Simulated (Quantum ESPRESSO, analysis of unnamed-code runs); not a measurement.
Computed results, one entry a study. Some values are withheld and marked by numbers in brackets.

### BP (F-43m):H_P (+1), modes by finite differences (Quantum ESPRESSO)

The cell holds 54 atoms: 27 B, 26 P and 1 H. Cell: a = 9.646 Å, b = 9.646 Å, c = 9.646 Å, α = 60.0°, β = 60.0°, γ = 60.0°. It derives from BP. Nearest the centre at fractional (0.250, 0.583, 0.583): H10 at 0.84 Å, B33 at 2.06 Å, B35 at 2.28 Å, B17 at 2.28 Å, B29 at 2.29 Å, P16 at 3.20 Å, P52 at 3.20 Å, P14 at 3.20 Å. The cell carries charge +1.

* method: Quantum ESPRESSO plane-wave DFT, PBE, JTH 2.0 PBE potentials; relaxation of all atoms of a defect supercell at fixed charge in a uniform background (and 2 further levels or steps)
* program: Quantum ESPRESSO 7.5 and analysis of the unnamed code runs 0.2.0
* settings of one run: cutoff 544.228 eV, 114 bands, potential files P: P.GGA_PBE-JTH.UPF, B: B.GGA_PBE-JTH.UPF, H: H.GGA_PBE-JTH.UPF, valence P: 5.0, B: 3.0, H: 1.0 e, potential kinds P: paw, B: paw, H: paw
* cost: 31 runs, 25 min in all on 4 MPI ranks of Arm Neoverse V2, shared host (the runs of this entry)
* notes: The program’s warnings: negative rho. Limits: harmonic modes at zero temperature, one cell at the zone centre, and PBE’s own bond lengths, which move frequencies by a few per cent; hydrogen in a bridge or a short hydrogen bond is strongly anharmonic, and modes on the outer displaced atoms depend on the cut.
* atoms displaced: 5
* highest modes: [2]
* highest mode lies on: [1]

Q: Give the missing entries.

[1] highest mode lies on (B27P26H (H_P)): H10, share 0.92. The highest mode lies at 2337 cm⁻¹, with a share of 0.92 on H10.
[2] highest modes (B27P26H (H_P)): 2337, 839 (2 modes), 710 (2 modes), 557 cm⁻¹. The highest mode lies at 2337 cm⁻¹, with a share of 0.92 on H10.

[Hosts, paths, dates, database ids (printed as entryN), source tags and the programs' standing remarks are cut or masked in the printed files.]
